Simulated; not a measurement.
# LiF (Fm-3m): H_F, q = 0, part 2 of 2

One charge state (0) of a hydrogen on a lattice site in LiF (Fm-3m), run in a cell of 128 host atoms with 1 F taken out and 1 H put in.

Plane-wave PAW DFT, LDA; relaxation and single points of a defect supercell.

So far: Starting point; Relaxation, LDA.

## Step 3: Levels and charges at this geometry

Level of this step: plane-wave PAW DFT, LDA; single point of a neutral defect supercell on the structure relaxed with LDA.

This run also reports how far each state near the gap is spread.

q0.point/input.yaml reads:

```yaml
crystal:
  checkpoint: "../q0.relax_smeared.run"
  host: checkpoint
basis:
  ecutwfc: 420
  xc_grid: 2
hamiltonian:
  xc: lda
kpoints:
  mp_grid: { grid: [1, 1, 1] }
scf:
  occupations: { method: fermi_dirac, width: 0.01 }
  max_iter: 80
output:
  forces: true
  eigenvalues: true
  charged_corrections:
    epsilon: 2.09
    static_epsilon: 9.0
    defect_position: [0.375, 0.625, 0.375]
  eigenstates: { localisation: true }
  populations: true
  band_densities: [{ bands: [v1, v1] }, { bands: [c1, c1] }]
  write_density: true
  write_potential: true
  volumetric_format: npy
  elf: true
checkpoint:
  write: "../q0.point.run"
  compress: false
  write_wavefunctions: false
  write_every: 100000
```

Command:

```sh
$ dft run input.yaml --threads 4 --pin off --max-ram 14131MiB --backend cpu --events-out ev --progress --plain --runs-dir out
```

Numbers of over 12 decimals in the logs are rounded to 6 here.

Log:

```text
[...]
Warning: at least one further symmetry operation maps every atom of the structure, as the run holds it, onto an atom to within 1.73e-5 (fractional), and is not used: to satisfy it, and what else the atoms miss by up to 2.00e-5, twice [...]
crystal.checkpoint: the structure is that of <dir>, a `relax` run, at its step 5: its result, under lda at a charge of 0 e; 128 atoms read, 0 with a starting moment; no density is read with it (checkpoint.read); crystal.structure_sha256 for this input is
[...]
Crystal: 128 atoms, lattice volume = 955.605 Å³
Basis set: ecut = 420 eV, 18643 PW (Γ), exchange–correlation on 150×150×150 points (8 copies of the dense FFT grid, shifted against one another)
Bands: 445, of which v1, the nominal top of the filled ones, is band 317 counted from 1 (316 counted from 0)
Symmetry: 1 space group operations
[...]
k-points: 1
[...]
SCF iter   1: F=—  HF=-63137.165317 eV  |F-HF|=—  |Δ(HF+E_count)|=         —  Δρ=2.27e-2  dr2=3.29e0  ethr=1.77e-3  ⟨swp⟩=6.0  Hψ=1856  notcnv=0  defer=43
[...]
SCF iter   7: F=-63135.836976 eV  HF=-63135.836976 eV  |F-HF|=4.40e-9  |Δ(HF+E_count)|=   1.33e-7  Δρ=3.95e-6  dr2=9.12e-8  ethr=1.58e-11  ⟨swp⟩=27.0  Hψ=4451  notcnv=0
SCF 1 converged in 7 iterations: F = -63135.836976 eV  dr2 = 9.12e-8
[...]
SCF converged after 7 iterations
Free energy (F): -63135.836976 eV
[...]
Internal energy: -63135.836976 eV  (E = F + TS)
E sigma→0 (E₀):  -63135.836976 eV
Fermi energy:    7.339123 eV
[...]
--- Forces (eV/Å), atoms counted from 1 ---
  atom   1  Li     0.00008559     0.00007120     0.00000223
  atom   2  F     -0.00015095     0.00008118     0.00013753
  [... 41 atoms left out ...]
  atom  44  F     -0.00009729    -0.00003442    -0.00000104
  [... 5 atoms left out ...]
  atom  50  F     -0.00021240    -0.00020975     0.00018348
  [... 1 atom left out ...]
  atom  52  H      0.00007014     0.00009773     0.00014395
  atom  53  Li    -0.00007009    -0.00007487    -0.00028694
  [... 5 atoms left out ...]
  atom  59  Li     0.00000597     0.00000329     0.00007477
  [... 1 atom left out ...]
  atom  61  Li     0.00037932     0.00002630     0.00001024
  [... 14 atoms left out ...]
  atom  76  F     -0.00024191     0.00015195    -0.00003445
  [... 6 atoms left out ...]
  atom  83  Li    -0.00027327     0.00004062    -0.00011438
  [... 1 atom left out ...]
  atom  85  Li     0.00007894     0.00015961    -0.00006347
  [... 5 atoms left out ...]
  atom  91  Li     0.00004206    -0.00004891     0.00025281
  [... 37 atoms left out ...]
  max |Σ_I F_I| component: 4.26e-6 eV/Å
--- Band table (eV) ---
[...]
--- Löwdin populations: 128 sites ---
  site symbol       q [e]
     0     Li      2.2251
     1      F      7.7106
  [... 41 atoms left out ...]
    43      F      7.7125
  [... 5 atoms left out ...]
    49      F      7.7125
  [... 1 atom left out ...]
    51      H      1.5695
    52     Li      2.2461
  [... 5 atoms left out ...]
    58     Li      2.2461
  [... 1 atom left out ...]
    60     Li      2.2461
  [... 14 atoms left out ...]
    75      F      7.7125
  [... 6 atoms left out ...]
    82     Li      2.2461
  [... 1 atom left out ...]
    84     Li      2.2461
  [... 5 atoms left out ...]
    90     Li      2.2461
  [... 37 atoms left out ...]
  spilling = 0.006479 (of n_electrons = 634.000000)
--- Band densities, each state counted as filled ---
  window                                       electrons  max residual (eV)  cut levels
  bands: [v1, v1]                               2.000000             2.3e-9           0
  bands: [c1, c1]                               2.000000             6.4e-5           0
```

Run time: 22 s. Hardware: 4 threads of Arm Neoverse V1, shared host; peak memory 1.4 GiB.

States next to the filling edge at the first k-point, on the run's own zero (eigenstates.tsv). The participation number counts the atoms that a state is spread over, of 128; bands count from 0.

| spin | band | energy (eV) | occupation | participation | largest share on | share |
| --- | --- | --- | --- | --- | --- | --- |
| both | 311 | 1.149 | 2.00 | 34.3 | F10 | 0.08 |
| both | 312 | 1.149 | 2.00 | 32.0 | F10 | 0.08 |
| both | 313 | 1.274 | 2.00 | 66.0 | F104 | 0.02 |
| both | 314 | 1.274 | 2.00 | 65.8 | F104 | 0.02 |
| both | 315 | 1.274 | 2.00 | 65.9 | F104 | 0.02 |
| both | 316 | 3.634 | 2.00 | 2.4 | H52 | 0.64 |
| both | 317 | 11.045 | 0.00 | 123.8 | Li1 | 0.01 |
| both | 318 | 11.844 | 0.00 | 43.3 | H52 | 0.08 |
| both | 319 | 11.844 | 0.00 | 43.5 | H52 | 0.08 |
| both | 320 | 11.844 | 0.00 | 43.4 | H52 | 0.08 |
| both | 321 | 12.087 | 0.00 | 63.5 | F10 | 0.04 |

Under LDA at the zone centre alone, the highest filled state is spread over 2 of 128 atoms, and the lowest empty one, 7.41 eV above it, is spread over 124 of 128 atoms.

Löwdin populations of the atoms near the centre, and their excess over far atoms of the same element, which can also hold differences between inequivalent host sites (the log counts sites from 0):

| atom | distance from the centre (Å) | electrons | excess |
| --- | --- | --- | --- |
| H52 | 0.00 | 1.569 | - |
| Li83 | 1.96 | 2.246 | 0.021 |
| Li53 | 1.96 | 2.246 | 0.021 |
| Li85 | 1.96 | 2.246 | 0.021 |
| Li59 | 1.96 | 2.246 | 0.021 |
| Li91 | 1.96 | 2.246 | 0.021 |
| Li61 | 1.97 | 2.246 | 0.021 |
| F44 | 2.76 | 7.712 | 0.002 |

Smooth density of the highest filled band in the ac plane at fractional y = 0.625, through the centre, with atoms of F and H within 0.45 Å of it.

Values in units of 1e-1 Å⁻³, 13 rows by 16 columns, each cell a mean:
```
0.0 0.0 0.0 0.0 0.0 0.0 0.0 0.0 0.0 0.0 0.0 0.0 0.0 0.0 0.0 0.0
0.0 0.0 0.0 0.0 0.0 0.0 0.0 0.0 0.0 0.0 0.0 0.0 0.0 0.0 0.0 0.0
0.0 0.0 0.0 0.0 0.0 0.0 0.0 0.0 0.0 0.0 0.0 0.0 0.0 0.0 0.0 0.0
0.0 0.0 0.0 0.0 0.0 0.0 0.0 0.0 0.0 0.0 0.0 0.0 0.0 0.0 0.0 0.0
0.0 0.3 0.2 0.0 0.0 0.2 0.3 0.0 0.0 0.0 0.0 0.0 0.0 0.0 0.0 0.0
0.0 0.0 0.3 0.0 0.0 0.1 0.2 0.0 0.0 0.0 0.0 0.0 0.0 0.0 0.0 0.0
0.0 0.0 0.0 0.1 0.5 0.8 0.3 0.0 0.0 0.0 0.0 0.0 0.0 0.0 0.0 0.0
0.0 0.2 0.3 0.1 1.1 5.0 4.5 0.7 0.0 0.2 0.2 0.0 0.0 0.0 0.0 0.0
0.0 0.2 0.3 0.0 0.4 2.9 6.4 1.8 0.2 0.2 0.2 0.1 0.0 0.0 0.0 0.0
0.0 0.0 0.0 0.0 0.0 0.2 0.7 0.7 0.2 0.0 0.0 0.0 0.0 0.0 0.0 0.0
0.0 0.0 0.0 0.0 0.0 0.1 0.2 0.0 0.0 0.3 0.0 0.0 0.0 0.0 0.0 0.0
0.0 0.0 0.0 0.0 0.0 0.1 0.4 0.0 0.0 0.2 0.3 0.0 0.0 0.0 0.0 0.0
0.0 0.0 0.0 0.0 0.0 0.0 0.1 0.0 0.0 0.0 0.0 0.0 0.0 0.0 0.0 0.0
```
Columns run along a (11.1 Å), rows up along c (11.1 Å). Atoms in or near the plane, at fractional coordinates: F at (0.12, 0.13), F at (0.12, 0.38), F at (0.12, 0.63), F at (0.12, 0.88), F at (0.37, 0.12), H at (0.37, 0.38), F at (0.37, 0.63), F at (0.37, 0.88), F at (0.63, 0.12), F at (0.63, 0.38), F at (0.62, 0.63), F at (0.62, 0.88), F at (0.87, 0.13), F at (0.87, 0.38) and more.

Smooth density of the lowest empty band in the ac plane at fractional y = 0.625, through the centre, with atoms of F and H within 0.45 Å of it.

Values in units of 1e-2 Å⁻³, 13 rows by 16 columns, each cell a mean:
```
0.2 0.1 0.2 0.3 0.2 0.1 0.1 0.2 0.1 0.1 0.1 0.2 0.1 0.1 0.2 0.3
0.2 0.6 1.1 0.1 0.2 0.5 0.9 0.1 0.2 0.6 1.1 0.1 0.2 0.5 0.9 0.1
0.2 0.2 0.1 0.1 0.2 0.1 0.1 0.1 0.3 0.2 0.2 0.1 0.3 0.2 0.1 0.1
0.1 0.1 0.2 0.2 0.2 0.1 0.1 0.2 0.2 0.1 0.2 0.3 0.2 0.1 0.2 0.2
0.1 0.8 0.5 0.1 0.1 0.5 0.8 0.1 0.1 0.6 0.9 0.2 0.2 0.7 0.8 0.1
0.2 0.1 0.1 0.0 0.1 0.0 0.1 0.1 0.2 0.2 0.4 0.1 0.3 0.2 0.4 0.1
0.2 0.1 0.1 0.0 0.0 0.0 0.0 0.1 0.2 0.2 0.2 0.2 0.2 0.2 0.2 0.2
0.1 0.5 0.2 0.0 0.0 0.2 0.2 0.0 0.0 0.2 0.6 0.1 0.1 0.4 0.4 0.1
0.2 0.4 0.4 0.0 0.0 0.1 0.3 0.0 0.0 0.0 0.7 0.1 0.2 0.2 0.6 0.1
0.2 0.2 0.2 0.2 0.1 0.0 0.0 0.0 0.0 0.1 0.1 0.2 0.2 0.2 0.2 0.2
0.1 0.3 0.2 0.2 0.1 0.1 0.0 0.1 0.0 0.0 0.1 0.2 0.1 0.2 0.2 0.3
0.2 0.5 1.0 0.1 0.2 0.4 0.9 0.1 0.2 0.2 1.1 0.1 0.2 0.4 1.1 0.1
0.3 0.2 0.1 0.1 0.2 0.1 0.1 0.1 0.2 0.2 0.1 0.1 0.2 0.2 0.1 0.2
```
Columns run along a (11.1 Å), rows up along c (11.1 Å). Atoms in or near the plane, at fractional coordinates: F at (0.12, 0.13), F at (0.12, 0.38), F at (0.12, 0.63), F at (0.12, 0.88), F at (0.37, 0.12), H at (0.37, 0.38), F at (0.37, 0.63), F at (0.37, 0.88), F at (0.63, 0.12), F at (0.63, 0.38), F at (0.62, 0.63), F at (0.62, 0.88), F at (0.87, 0.13), F at (0.87, 0.38) and more.

ELF in the ac plane at fractional y = 0.625, through the centre, with atoms of F and H within 0.45 Å of it. It is the smooth field of the valence electrons, not physical close to the nuclei.

Ten even steps from '0' (0.29 × 1e-1) to '9' (9.98 × 1e-1), each cell a mean:
```
1454200014541000255310003553000
2677751037777400477763015777620
0576575016756740377577204765761
0267677303776761047767511576774
0015776300257762003677510146774
0000122000001320000023100001221
1454200014541000255310003553000
2677751037777400477763015777620
0576575016756740377577204765761
0267677303776761047767511576774
0015776300257762003677510146774
0000122100002320000023100001221
1454200026752000255310003553000
2677751049999510477763015777620
0576575128999950377577204765761
0267677304999992047767511576774
0015776300379982003677510146774
0000122000012420000023100001221
1454200014542000255310003553000
2677751037777400477763015777620
0576575016756740377577204765761
0267677303776761047767511576774
0015776300257762003677510146774
0000122000002320000023100001221
```
Columns run along a (11.1 Å), rows up along c (11.1 Å). Atoms in or near the plane, at fractional coordinates: F at (0.12, 0.13), F at (0.12, 0.38), F at (0.12, 0.63), F at (0.12, 0.88), F at (0.37, 0.12), H at (0.37, 0.38), F at (0.37, 0.63), F at (0.37, 0.88), F at (0.63, 0.12), F at (0.63, 0.38), F at (0.62, 0.63), F at (0.62, 0.88), F at (0.87, 0.13), F at (0.87, 0.38) and more.

From the caveats of place-levels on the LDA run of this state at the zone centre alone, each cut to its opening words:

- charge 0: its only k-point is the zone centre, where a defect's energies can be off by tenths of an eV or more

## Step 4: Results

| Quantity | Value |
| --- | --- |
| charge | 0 |
| total moment | none, the run has no spin polarisation |
| energy gained in the first finished relaxation of this state as set up | 0.94 eV, from the randomly displaced start |
| largest displacement from the ideal sites | 0.01 Å |
| neighbours of H52 | Li 1.96, Li 1.96, Li 1.96, Li 1.96, Li 1.96, Li 1.96 Å |
| move of H52 off its site | 0.00 Å |
| highest filled state at the first k-point | spread over 2 of 128 atoms |
| lowest empty state at the first k-point | 7.41 eV above it, spread over 124 of 128 atoms |

What this shows: At charge 0 the cell relaxes by 0.94 eV from its start (a figure that depends in part on that start) in its first finished relaxation; after the last one (LDA) atoms stand up to 0.01 Å from the ideal sites; at the first k-point the highest filled state is spread over 2 of 128 atoms and the lowest empty one lies 7.41 eV above it. place-levels (LDA) holds charge 0 at 0 μB. The energy fell by 0.942 eV from the randomly displaced start; against the sites as typed, Li59 ends farthest off, by 0.01 Å. Keep in mind: sampling at the zone centre alone can move energies of charged and open-shell states by tenths of an eV or more in cells of this size; LDA makes the gap too small and tends to spread out bound carriers.

[Logs are printed without paths, hosts, clocks, repeated set-up lines and the standing remarks that a program may print on its own settings, such as how far it seeks lower states.]

[Hosts, paths, dates, database ids (printed as entryN), source tags and the programs' standing remarks are cut or masked in the printed files.]

[A defect's name tells the site on which it was built; relaxed atoms can leave that site.]

[For some hosts the program warned that the k-mesh of the response run may be too coarse for force constants and the static dielectric constant; such warnings are not shown here.]
